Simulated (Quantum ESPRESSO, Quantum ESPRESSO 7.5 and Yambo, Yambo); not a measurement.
# Quasiparticle gap of MoSe2 (2H monolayer) in Yambo

Aim: the G0W0 gap of MoSe2 (2H monolayer) on PBE, step by step.

Main program and level: Quantum ESPRESSO 7.5 and Yambo 5.3.0; PBE and many-body steps on it, plane waves.

**The experiments to reproduce.**

- Gap 2.15 ± 0.06 eV: direct quasiparticle gap, K-K; scanning tunneling spectroscopy; 77 K; monolayer (MBE-grown single layer on graphite) on HOPG graphite (“Probing critical point energies of transition metal dichalcogenides: surprising indirect gap of single layer SL-WSe2”, 2014, arxiv:1412.8487).

- Gap 2.06 eV: single-particle (transport) gap; ionic liquid gated transistor threshold voltages; monolayer (exfoliated monolayer on SiO2/Si under ionic liquid) (“Semiconducting van der Waals Interfaces as Artificial Semiconductors”, 2018, arxiv:1807.08282).

- Gap 1.58 eV: optical gap, neutral exciton PL peak; photoluminescence; 300 K; monolayer (1.2 ML co-deposited by MBE) on SiO2/Si (“Van der Waals solid phase epitaxy to grow large-area manganese-doped MoSe2 few-layers on SiO2/Si”, 2019, arxiv:1906.03014).

- Gap 2.25 ± 0.05 eV: electronic gap from STS (direct at K); may be an upper bound; STS dI/dV band-edge fitting; monolayer on HOPG (“Molecular-beam epitaxy of monolayer and bilayer WSe2: A scanning tunneling microscopy/spectroscopy study and deduction of exciton binding energy”, 2015, arxiv:1506.04460).

- Gap 1.638 eV: optical gap, A exciton from PL extrapolated to 0 K; photoluminescence, Varshni extrapolation; 0 K; monolayer (encapsulated by h-BN and graphene) (“Spectroscopic studies of atomic defects and bandgap renormalization in semiconducting monolayer transition metal dichalcogenides”, 2019, arxiv:1910.14206).

This is a selection; 31 further reports are not listed.

## Step 1: Set-up

The cell holds 3 atoms: 1 Mo and 2 Se. Its edges and angles: a = 3.676 Å, b = 3.676 Å, c = 16.000 Å, α = 90.0°, β = 90.0°, γ = 120.0°. It derives from  ([{'formula': 'MoSe2', 'spacegroup': 194, 'source': 'prototype of the bulk crystal'}]). Vacuum lies along c.

The start is a generated structure, not a measured one.

## Step 2: Relaxation

This step: Quantum ESPRESSO 7.5; DFT, PBE, plane waves, norm-conserving pseudopotentials.

A relaxation at this level of theory: leftover forces would pass straight into the levels.

pw.in

```
&control
  calculation = 'vc-relax'
  prefix = 'x'
  outdir = 'o'
  pseudo_dir = 'pseudo'
  forc_conv_thr = 4e-4
  nstep = 60
/
&system
  ibrav = 0
  nat = 3
  ntyp = 2
  ecutwfc = 98.89999999999999
  nbnd = 28
  force_symmorphic = .true.
  occupations = 'smearing'
  smearing = 'fd'
  degauss = 0.002
/
&electrons
  conv_thr = 1e-9
  electron_maxstep = 80
  mixing_beta = 0.5
/
&ions
/
&cell
  press_conv_thr = 0.3
  cell_dofree = '2Dxy'
/
ATOMIC_SPECIES
  Mo 95.95 Mo.upf
  Se 78.971 Se.upf
CELL_PARAMETERS angstrom
  3.6756886100 -0.0000000000 0.0000000000
  -1.8378443050 3.1832397127 0.0000000000
  0.0000000000 0.0000000000 16.0000000000
ATOMIC_POSITIONS crystal
  Mo 0.3333333333 0.6666666667 0.5000000000
  Se 0.6666666667 0.3333333333 0.6121519162
  Se 0.6666666667 0.3333333333 0.3878480838
K_POINTS automatic
  9 9 1 0 0 0
```

Run with:

```
$ OMP_NUM_THREADS=1 mpirun -n 8 pw.x -nk 8 -in pw.in > pw.out
```

The program printed:

```text
Program PWSCF v.7.5 starts

     This program is part of the open-source Quantum ESPRESSO suite
     for quantum simulation of materials; please cite
         "P. Giannozzi et al., J. Phys.:Condens. Matter 21 395502 (2009);
         "P. Giannozzi et al., J. Phys.:Condens. Matter 29 465901 (2017);
         "P. Giannozzi et al., J. Chem. Phys. 152 154105 (2020);
     in publications or presentations arising from this work. More details at
     Message from routine setup:
     using ibrav=0 with symmetry is DISCOURAGED, use correct ibrav instead

     G-vector sticks info

     bravais-lattice index     =            0
     lattice parameter (alat)  =       6.9460  a.u.
     unit-cell volume          =    1263.3528 (a.u.)^3
     number of atoms/cell      =            3
     number of atomic types    =            2
     number of electrons       =        46.00
     number of Kohn-Sham states=           28
     kinetic-energy cutoff     =      98.9000  Ry
     charge density cutoff     =     395.6000  Ry
     scf convergence threshold =      1.0E-09
     mixing beta               =       0.5000
     number of iterations used =            8  plain     mixing
     energy convergence thresh.=      1.0E-04
     force convergence thresh. =      4.0E-04
     press convergence thresh. =      3.0E-01
     Exchange-correlation= PBE
                           (   1   4   3   4   0   0   0)
     nstep                     =           60

     celldm(1)=   6.946045  celldm(2)=   0.000000  celldm(3)=   0.000000
     celldm(4)=   0.000000  celldm(5)=   0.000000  celldm(6)=   0.000000

     crystal axes: (cart. coord. in units of alat)
               a(1) = (   1.000000  -0.000000   0.000000 )
               a(2) = (  -0.500000   0.866025   0.000000 )
               a(3) = (   0.000000   0.000000   4.352926 )

     reciprocal axes: (cart. coord. in units 2 pi/alat)
               b(1) = (  1.000000  0.577350 -0.000000 )
               b(2) = (  0.000000  1.154701 -0.000000 )
               b(3) = ( -0.000000 -0.000000  0.229731 )
     Pseudo is Norm-conserving + core correction, Zval = 14.0
     Generated using ONCVPSP code by D. R. Hamann
     Using radial grid of 1640 points,  6 beta functions with:
     Pseudo is Norm-conserving + core correction, Zval = 16.0
     Generated using ONCVPSP code by D. R. Hamann
     Using radial grid of 1214 points,  6 beta functions with:
     Mo               14.00    95.95000     Mo( 1.00)
     Se               16.00    78.97100     Se( 1.00)

     12 Sym. Ops. (no inversion) found

   Cartesian axes

     site n.     atom                  positions (alat units)
         1        Mo     tau(   1) = (  -0.0000000   0.5773503   2.1764629  )
         2        Se     tau(   2) = (   0.5000000   0.2886751   2.6646519  )
[...]
Mo               14.00    95.95000     Mo( 1.00)
     Se               16.00    78.97100     Se( 1.00)

     12 Sym. Ops. (no inversion) found

   Cartesian axes

     site n.     atom                  positions (alat units)
         1        Mo     tau(   1) = (  -0.0000000   0.5216652   2.1764629  )
         2        Se     tau(   2) = (   0.4517753   0.2608326   2.6305638  )
         3        Se     tau(   3) = (   0.4517753   0.2608326   1.7223621  )

     number of k points=    12  Fermi-Dirac smearing, width (Ry)=  0.0020
                       cart. coord. in units 2pi/alat
[...]
k(   11) = (   0.2459433   0.5679818   0.0000000), wk =   0.2962963
        k(   12) = (   0.3689150   0.6389795   0.0000000), wk =   0.0493827

     Dense  grid:   137003 G-vectors     FFT dimensions: (  40,  40, 192)

     Initial potential from superposition of free atoms

     starting charge      45.9984, renormalised to      46.0000
     Starting wfcs are   28 randomized atomic wfcs

     per-process dynamical memory:   107.6 Mb

     Self-consistent Calculation

[...]
total energy              =    -625.65059322 Ry
[...]
iteration # 10     ecut=    98.90 Ry     beta= 0.50

     total energy              =    -625.65059322 Ry
     estimated scf accuracy    <          1.7E-09 Ry

     iteration # 11     ecut=    98.90 Ry     beta= 0.50

     End of self-consistent calculation

[...]
4.1806   4.5674   4.8139   6.6965

          k = 0.0000 0.2840 0.0000 ( 17091 PWs)   bands (ev):

[...]
-45.6422 -45.6232 -45.6210 -33.2241 -33.1807 -33.1039 -11.8038 -11.0812
    -2.9453  -1.6747  -1.3299  -0.1961   0.2179   0.5473   1.0971   3.6057
     4.0876   4.1410   5.2578   7.3308

          k = 0.0000 0.4260 0.0000 ( 17151 PWs)   bands (ev):

     [... further k-points ...]

     the Fermi energy is     2.5958 ev

!    total energy              =    -625.65059322 Ry
     estimated scf accuracy    <          1.1E-11 Ry
     smearing contrib. (-TS)   =      -0.00000000 Ry
     internal energy E=F+TS    =    -625.65059322 Ry

     The total energy is F=E-TS. E is the sum of the following terms:
     one-electron contribution =   -2094.29025272 Ry
     hartree contribution      =    1044.55266374 Ry
     xc contribution           =    -117.49858000 Ry
     ewald contribution        =     541.58557576 Ry

     convergence has been achieved in  11 iterations

     Forces acting on atoms (cartesian axes, Ry/au):

[...]
atom    2 type  2   force =     0.00000000    0.00000000    0.00018261
     atom    3 type  2   force =     0.00000000   -0.00000000   -0.00018261

     Total force =     0.000258     Total SCF correction =     0.000002

     Computing stress (Cartesian axis) and pressure

          total   stress  (Ry/bohr**3)                   (kbar)     P=        0.13
[...]
0.00000000   0.00000087   0.00000000            0.00        0.13        0.00
   0.00000000   0.00000000   0.00000090            0.00        0.00        0.13

     XML data file, charge density, pseudopotentials, collected wavefunctions

=------------------------------------------------------------------------------=
   JOB DONE.
=------------------------------------------------------------------------------=
```

The job ended after 3.3 min (8 MPI ranks of Arm Neoverse V2, shared host; peak memory 1.5 GiB).

Step by step:

```csv
step,energy less that of the first step (eV),largest force (eV/Å),volume (Å³)
1,0.0000,2.4828,187.21
2,-0.4429,1.9834,182.46
3,-0.8382,1.3021,176.98
4,-1.1798,0.1155,168.91
5,-1.2619,0.9012,161.71
6,-1.2921,0.6838,160.86
7,-1.3189,0.5473,159.33
8,-1.3478,0.3679,157.04
9,-1.3692,0.0953,153.65
10,-1.3703,0.0050,152.84
11,-1.3696,0.0047,152.84
```

```csv
cell as run,before,after,change
a (Å),3.676,3.321,-9.6 %
b (Å),3.676,3.321,-9.6 %
```

The atoms that moved most (Å, along periodic axes as changes of fractional coordinates times the final cell, across vacuum about the mean position):

```csv
atom,dx,dy,dz,length
Se2,0.000,0.000,-0.125,0.125
Se3,0.000,0.000,0.125,0.125
```

Final coordinates:

```xyz
3
Lattice="3.3212 0.0000 0.0000 -1.6606 2.8762 0.0000 0.0000 0.0000 16.0000" Properties=species:S:1:pos:R:3
Mo    0.0000    1.9175    8.0000
Se    1.6606    0.9587    9.6691
Se    1.6606    0.9587    6.3309
```

## Step 3: Ground state

The ground-state density comes first.

pw.in

```
&control
  calculation = 'scf'
  prefix = 'x'
  outdir = 'o'
  pseudo_dir = 'pseudo'
  tprnfor = .true.
  tstress = .true.
/
&system
  ibrav = 0
  nat = 3
  ntyp = 2
  ecutwfc = 104.0
  nbnd = 36
  force_symmorphic = .true.
/
&electrons
  conv_thr = 1e-10
  electron_maxstep = 80
  mixing_beta = 0.5
/
ATOMIC_SPECIES
  Mo 95.95 Mo.upf
  Se 78.971 Se.upf
CELL_PARAMETERS angstrom
  3.3211704779 0.0000000000 0.0000000000
  -1.6605852390 2.8762180041 0.0000000000
  0.0000000000 0.0000000000 16.0000000000
ATOMIC_POSITIONS crystal
  Mo 0.3333333333 0.6666666667 0.5000000000
  Se 0.6666666667 0.3333333333 0.6043208379
  Se 0.6666666667 0.3333333333 0.3956791621
K_POINTS automatic
  12 12 1 0 0 0
```

The program printed:

```text
[banner, memory and clock lines left out]
Program PWSCF v.7.5 starts

     Message from routine setup:
     using ibrav=0 with symmetry is DISCOURAGED, use correct ibrav instead

     G-vector sticks info

     bravais-lattice index     =            0
     lattice parameter (alat)  =       6.2761  a.u.
     unit-cell volume          =    1031.4058 (a.u.)^3
     number of atoms/cell      =            3
     number of atomic types    =            2
     number of electrons       =        62.00
     number of Kohn-Sham states=           36
     kinetic-energy cutoff     =     104.0000  Ry
     charge density cutoff     =     416.0000  Ry
     scf convergence threshold =      1.0E-10
     mixing beta               =       0.5000
     number of iterations used =            8  plain     mixing
     Exchange-correlation= PBE
                           (   1   4   3   4   0   0   0)

     celldm(1)=   6.276103  celldm(2)=   0.000000  celldm(3)=   0.000000
     celldm(4)=   0.000000  celldm(5)=   0.000000  celldm(6)=   0.000000

     crystal axes: (cart. coord. in units of alat)
               a(1) = (   1.000000   0.000000   0.000000 )
               a(2) = (  -0.500000   0.866025   0.000000 )
               a(3) = (   0.000000   0.000000   4.817579 )

     reciprocal axes: (cart. coord. in units 2 pi/alat)
               b(1) = (  1.000000  0.577350 -0.000000 )
               b(2) = (  0.000000  1.154701  0.000000 )
               b(3) = (  0.000000 -0.000000  0.207573 )
     Pseudo is Norm-conserving + core correction, Zval = 14.0
     Generated using ONCVPSP code by D. R. Hamann
     Using radial grid of 1640 points,  6 beta functions with:
     Pseudo is Norm-conserving + core correction, Zval = 24.0
     Generated using ONCVPSP code by D. R. Hamann
     Using radial grid of 1214 points,  6 beta functions with:
     Mo               14.00    95.95000     Mo( 1.00)
     Se               24.00    78.97100     Se( 1.00)

     12 Sym. Ops. (no inversion) found

   Cartesian axes

     site n.     atom                  positions (alat units)
         1        Mo     tau(   1) = (  -0.0000000   0.5773503   2.4087893  )
         2        Se     tau(   2) = (   0.5000000   0.2886751   2.9113632  )
         3        Se     tau(   3) = (   0.5000000   0.2886751   1.9062155  )

     number of k points=    19
                       cart. coord. in units 2pi/alat
        k(    1) = (   0.0000000   0.0000000   0.0000000), wk =   0.0138889
        k(    2) = (   0.0000000   0.0962250   0.0000000), wk =   0.0833333
        k(    3) = (   0.0000000   0.1924501   0.0000000), wk =   0.0833333
        k(    4) = (   0.0000000   0.2886751   0.0000000), wk =   0.0833333
        k(    5) = (   0.0000000   0.3849002   0.0000000), wk =   0.0833333
        k(    6) = (   0.0000000   0.4811252   0.0000000), wk =   0.0833333
        k(    7) = (   0.0000000  -0.5773503   0.0000000), wk =   0.0416667
        k(    8) = (   0.0833333   0.1443376   0.0000000), wk =   0.0833333
        k(    9) = (   0.0833333   0.2405626   0.0000000), wk =   0.1666667
        k(   10) = (   0.0833333   0.3367877   0.0000000), wk =   0.1666667
     [... 7 further rows ...]
        k(   18) = (   0.2500000   0.5292377   0.0000000), wk =   0.1666667
        k(   19) = (   0.3333333   0.5773503   0.0000000), wk =   0.0277778

     Dense  grid:   147971 G-vectors     FFT dimensions: (  45,  45, 200)

     Initial potential from superposition of free atoms

     starting charge      61.9984, renormalised to      62.0000
     Starting wfcs are   36 randomized atomic wfcs

     per-process dynamical memory:   122.6 Mb

     Self-consistent Calculation

     iteration #  1     ecut=   104.00 Ry     beta= 0.50

     Threshold (ethr) on eigenvalues was too large:
     Diagonalizing with lowered threshold

     total energy              =   -1493.63002661 Ry
     estimated scf accuracy    <       0.32135269 Ry

     iteration #  2     ecut=   104.00 Ry     beta= 0.50

     total energy              =   -1493.54330845 Ry
     estimated scf accuracy    <       1.48027674 Ry

     iteration #  3     ecut=   104.00 Ry     beta= 0.50

     total energy              =   -1493.75288113 Ry
     estimated scf accuracy    <       0.05473120 Ry

     iteration #  4     ecut=   104.00 Ry     beta= 0.50

     total energy              =   -1493.75685271 Ry
     estimated scf accuracy    <       0.00240112 Ry

     iteration #  5     ecut=   104.00 Ry     beta= 0.50

     total energy              =   -1493.75717523 Ry
     estimated scf accuracy    <       0.00069276 Ry

     iteration #  6     ecut=   104.00 Ry     beta= 0.50

     total energy              =   -1493.75728427 Ry
     estimated scf accuracy    <       0.00003286 Ry

     iteration #  7     ecut=   104.00 Ry     beta= 0.50

     total energy              =   -1493.75728788 Ry
     estimated scf accuracy    <       0.00000038 Ry

     iteration #  8     ecut=   104.00 Ry     beta= 0.50

     total energy              =   -1493.75728798 Ry
     estimated scf accuracy    <       0.00000002 Ry

     iteration #  9     ecut=   104.00 Ry     beta= 0.50

     total energy              =   -1493.75728799 Ry
     estimated scf accuracy    <          9.4E-10 Ry

     iteration # 10     ecut=   104.00 Ry     beta= 0.50

     total energy              =   -1493.75728799 Ry
     estimated scf accuracy    <          1.2E-10 Ry

     iteration # 11     ecut=   104.00 Ry     beta= 0.50

     End of self-consistent calculation

          k = 0.0000 0.0000 0.0000 ( 18441 PWs)   bands (ev):

  -205.7309-205.7309-145.2297-145.2297-145.2297-145.2297-145.1754-145.1754
   -58.8605 -45.4214 -45.4214 -45.4211 -45.4211 -45.3743 -45.3743 -45.3734
   -45.3734 -45.3567 -45.3547 -33.0008 -32.8368 -32.8368 -12.1593 -11.1667
    -3.3670  -0.1302  -0.1302   0.1776   0.8420   0.8420   1.7433   4.8203
     4.8203   5.0519   5.0519   6.2663

          k = 0.0000 0.0962 0.0000 ( 18441 PWs)   bands (ev):

  -205.7309-205.7309-145.2297-145.2297-145.2297-145.2297-145.1754-145.1754
   -58.8591 -45.4214 -45.4212 -45.4211 -45.4209 -45.3743 -45.3743 -45.3735
   -45.3734 -45.3566 -45.3545 -32.9973 -32.8531 -32.8405 -12.0675 -11.1163
    -3.2527  -0.3729  -0.1210  -0.0373   0.6891   0.9938   1.7123   4.5524
     4.6399   4.9111   4.9623   6.4491

          k = 0.0000 0.1925 0.0000 ( 18447 PWs)   bands (ev):

  -205.7309-205.7309-145.2297-145.2297-145.2297-145.2297-145.1754-145.1754
   -58.8554 -45.4212 -45.4212 -45.4204 -45.4202 -45.3744 -45.3743 -45.3738
   -45.3734 -45.3563 -45.3542 -32.9878 -32.8973 -32.8506 -11.8050 -10.9725
    -2.9476  -0.9725  -0.6665   0.2226   0.3251   0.9778   1.5504   4.0487
     4.2911   4.5774   5.2816   6.8411

          k = 0.0000 0.2887 0.0000 ( 18464 PWs)   bands (ev):

     [... further k-points ...]

     highest occupied, lowest unoccupied level (ev):     1.9970    3.4434

!    total energy              =   -1493.75728799 Ry
     estimated scf accuracy    <          6.8E-12 Ry

     The total energy is the sum of the following terms:
     one-electron contribution =   -4368.33903534 Ry
     hartree contribution      =    2121.19125329 Ry
     xc contribution           =    -136.02474459 Ry
     ewald contribution        =     889.41523866 Ry

     convergence has been achieved in  11 iterations

     Forces acting on atoms (cartesian axes, Ry/au):

     atom    1 type  1   force =     0.00000000    0.00000000    0.00000000
     atom    2 type  2   force =     0.00000000    0.00000000   -0.00031773
     atom    3 type  2   force =     0.00000000    0.00000000    0.00031773

     Total force =     0.000449     Total SCF correction =     0.000001

     Computing stress (Cartesian axis) and pressure

          total   stress  (Ry/bohr**3)                   (kbar)     P=        0.42
   0.00000404   0.00000000   0.00000000            0.59        0.00        0.00
   0.00000000   0.00000404   0.00000000            0.00        0.59        0.00
   0.00000000   0.00000000   0.00000053            0.00        0.00        0.08

     XML data file, charge density, pseudopotentials, collected wavefunctions
```

Run time: 43 s. Hardware: 8 MPI ranks; peak memory 1.5 GiB.

This step gave:

```
total energy               : -20323.6033 eV
gap                        : 1.446 eV
k of the valence top       : 0.3333, 0.3333, 0
k of the conduction bottom : 0.3333, 0.3333, 0
least direct gap           : 1.446 eV
pressure                   : 0.04200 GPa
```

The gap is direct, at (0.333, 0.333, 0.000).

With these pseudopotential files and this cutoff the stress is not reliable, so the pressure is no result.

[end of part 1 of 3]

[Paths, hosts, dates, memory and timing lines, banners, echoed tables and standing remarks are left out of the program output.]

[Logs are printed without paths, hosts, clocks, repeated set-up lines and the standing remarks that a program may print on its own settings, such as how far it seeks lower states.]

[Runs of the session that timed out or met a known fault of the program may be left out.]

[Hosts, paths, dates, database ids (printed as entryN), source tags and the programs' standing remarks are cut or masked in the printed files.]
